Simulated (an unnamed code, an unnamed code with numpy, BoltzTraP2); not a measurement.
# MgO: band edges, effective masses and transport, part 3 of 3

Wanted: the gap, valleys, effective masses and constant-relaxation-time transport of MgO.

unnamed code; DFT PBEsol, scalar-relativistic, plane waves, PAW.

So far, gap on the ground-state mesh (eV): step 2 (a first look on a coarse mesh) 3.32; step 3 (relaxing cell and atoms, k-mesh 9×9×6, smearing width 0.02 eV) 3.27; step 6 (k-mesh 9×9×6, smearing width 0.01 eV, other band count) 3.27. Also hole density-of-states mass at 300 K (m_e): step 7 (Boltzmann transport at constant relaxation time) 1.24.

## (8) The same bands in BoltzTraP2

A public code on the same bands checks the own sums.

This step: DFT PBEsol, scalar-relativistic, plane waves, PAW; rigid bands, constant relaxation time (BoltzTraP2 26.3.1).

Run with:

```bash
btp2 -vv -n 2 interpolate -m 3 -e -0.13 -E 0.13 boltztrap.boltztrap
btp2 -vv -n 2 integrate interpolation.bt2 300:801:250
```

Wall time 7.3 s (2 threads of Arm Neoverse N1, shared host); peak memory 0.41 GiB; 7.9 s of CPU time.

Resolved: 1.6 or more steps of the interpolation mesh to the thermal or Fermi wavevector, and some 400 points in the thermal shell; interpolated between the rows of .condtens and .halltens to the stated doping; y agrees with x. Transport, by row:

```
T (K)  doping (cm^-3, + holes)  mu - E_VBM (eV)  S x (uV/K)  S z (uV/K)  sigma/tau x (1/(Ω m s))  sigma/tau z (1/(Ω m s))  kappa_e/tau x (W/(m K s))  kappa_e/tau z (W/(m K s))  R_H xyz, B along z (cm³/C)  resolved by the mesh
  300                 -1.00e21            4.122       -14.4         -14                  6.12e19                  4.67e19                    3.84e14                    3.59e14                    -0.00584                    no
  300                 -3.00e20            3.697       -31.8       -11.1                  1.88e19                  1.79e19                    1.62e14                    1.37e14                     -0.0228                    no
  300                 -1.00e20            3.485       -35.8       -57.5                  7.65e18                  6.77e18                    5.33e13                    4.33e13                     -0.0617                    no
  300                 -3.00e19            3.368      -100.3       -96.3                  2.42e18                  2.24e18                    1.54e13                    1.26e13                      -0.205                    no
  300                 -1.00e19            3.309      -176.5      -172.4                  7.97e17                  7.41e17                    4.90e12                    4.39e12                      -0.632                    no
  300                 -1.00e18            3.234      -357.2      -362.6                  8.17e16                  7.40e16                    4.73e11                    3.87e11                       -6.23                    no
  300                  1.00e18           0.0917       526.8       511.6                  1.24e16                  5.87e16                    7.69e10                    2.84e11                        6.52                   yes
  300                  1.00e19           0.0299       331.9       313.5                  1.23e17                  5.85e17                    7.71e11                    2.93e12                       0.652                   yes
  300                  3.00e19          -0.0034       243.6       222.4                  3.68e17                  1.71e18                    2.33e12                    9.15e12                       0.217                   yes
  300                  1.00e20            -0.05         158       138.1                  1.21e18                  5.23e18                    8.07e12                    2.91e13                      0.0651                    no
  300                  3.00e20          -0.1138        99.5        71.9                  3.58e18                  1.26e19                    2.42e13                    8.79e13                      0.0211                   yes
  300                  1.00e21          -0.2253        61.8        37.8                  1.09e19                  2.68e19                    8.44e13                    2.31e14                     0.00627                   yes
  550                 -1.00e21            4.119       -23.2       -20.8                  5.75e19                  4.79e19                    7.37e14                    6.53e14                     -0.0062                   yes
  550                 -3.00e20            3.692       -49.6       -44.5                  2.02e19                  1.80e19                    2.68e14                    2.32e14                     -0.0211                    no
  550                 -1.00e20            3.478       -85.4       -88.2                  7.46e18                  6.55e18                    9.01e13                    7.72e13                     -0.0624                    no
  550                 -3.00e19            3.349      -162.4      -158.2                  2.35e18                  2.08e18                    2.53e13                    2.29e13                      -0.207                    no
  550                 -1.00e19            3.274      -246.6      -242.3                  7.91e17                  7.13e17                    8.21e12                    7.31e12                      -0.622                    no
  550                 -1.00e18            3.154      -439.2      -436.1                  7.96e16                  7.19e16                    8.10e11                    7.10e11                       -6.23                    no
  550                  1.00e18           0.2175       631.1       596.3                  1.18e16                  4.69e16                    1.54e11                    4.75e11                        6.44                   yes
  550                  1.00e19            0.107       434.1         399                  1.18e17                  4.65e17                    1.55e12                    4.80e12                       0.643                   yes
  550                  3.00e19           0.0521       342.3       306.8                  3.53e17                  1.37e18                    4.67e12                    1.44e13                       0.214                   yes
  550                  1.00e20          -0.0146       247.6       211.6                  1.17e18                  4.31e18                    1.58e13                    4.84e13                       0.064                   yes
  550                  3.00e20          -0.0899       174.3       139.3                  3.42e18                  1.12e19                    4.88e13                    1.47e14                      0.0211                   yes
  550                  1.00e21           -0.201       125.5       101.7                  1.05e19                  2.70e19                    1.67e14                    5.00e14                     0.00614                   yes
  800                 -1.00e21            4.114       -33.4       -31.5                  5.66e19                  4.80e19                    1.08e15                    9.19e14                    -0.00627                   yes
  800                 -3.00e20            3.684         -68         -66                  2.02e19                  1.78e19                    3.68e14                    3.18e14                     -0.0209                   yes
  800                 -1.00e20            3.463      -119.9      -120.6                  7.33e18                  6.42e18                    1.22e14                    1.07e14                     -0.0626                    no
  800                 -3.00e19             3.32      -204.5      -202.8                  2.29e18                  2.02e18                    3.49e13                    3.13e13                      -0.207                   yes
  800                 -1.00e19            3.225      -292.9      -290.3                  7.73e17                  6.86e17                    1.14e13                    1.02e13                      -0.623                   yes
  800                 -1.00e18            3.058      -488.2      -485.6                  7.76e16                  6.92e16                    1.13e12                    1.01e12                       -6.23                   yes
  800                  1.00e18           0.3708       720.7       685.7                  1.08e16                  3.63e16                    2.40e11                    8.21e11                        6.42                   yes
  800                  1.00e19           0.2113       523.2       488.5                  1.07e17                  3.61e17                    2.41e12                    8.28e12                       0.641                   yes
  800                  3.00e19            0.134       430.4       396.1                  3.21e17                  1.07e18                    7.23e12                    2.49e13                       0.214                   yes
  800                  1.00e20           0.0456       332.7       300.1                  1.06e18                  3.44e18                    2.40e13                    8.28e13                      0.0639                   yes
  800                  3.00e20          -0.0435       253.3       226.3                  3.09e18                  9.40e18                    7.06e13                    2.46e14                      0.0211                   yes
  800                  1.00e21          -0.1584       189.1       181.5                  9.46e18                  2.54e19                    2.14e14                    7.49e14                     0.00619                   yes
```

Where its mesh resolves the carriers it lies within 1 µV/K of the own sums, in the mean over directions.

## (9) What came out

| Quantity | Value |
| --- | --- |
| gap | 3.275 eV, direct |
| valence-band maximum | Γ |
| conduction-band minimum | Γ |
| electron masses (mₑ) | 0.334, 0.334, 0.367 |
| hole masses (mₑ) | 0.388, 2.04, 2.04 |
| Seebeck coefficient at 300 K, n-type 1e19 cm⁻³ (x, y, z) | -173, -173, -171 µV/K |
| Seebeck coefficient at 300 K, p-type 1e19 cm⁻³ (x, y, z) | 332, 332, 315 µV/K |

What this shows: MgO has a direct gap of 3.27 eV at this level, from Γ to Γ, with conductivity masses of 0.34 mₑ (from the curvature) for electrons and 0.84 mₑ for holes. The conduction valley is nearly isotropic. At 1e20 cm⁻³ and 300 K the power factor over τ is larger for holes, by a factor of 2.9; equal relaxation times are assumed, which favours heavy bands. BoltzTraP2 and the finer own interpolation differ by 0 µV/K in the median over 5 shared points, 1 at most. Between 1e17 and 1e18 cm⁻³ the Seebeck coefficient of holes falls by 198 µV/K, the (k/e) ln 10 = 198 µV/K a decade of a non-degenerate gas. The Lorenz number goes from 1.77 there (1.86 for one parabolic band at constant τ) to 2.49 at 1e21 cm⁻³, near the degenerate limit of 2.44, in 1e-8 V²/K². Semilocal functionals usually give gaps that are too small, and light masses that are too light along with them. Heavy hole masses rest on level differences of a few meV, which the changing plane-wave count disturbs at this cutoff; they can be off by a quarter.

[Launcher and loader lines and one remark on files are left out of these logs.]

[Logs are printed without paths, hosts, clocks, repeated set-up lines and the standing remarks that a program may print on its own settings, such as how far it seeks lower states.]

[Hosts, paths, dates, database ids (printed as entryN), source tags and the programs' standing remarks are cut or masked in the printed files.]
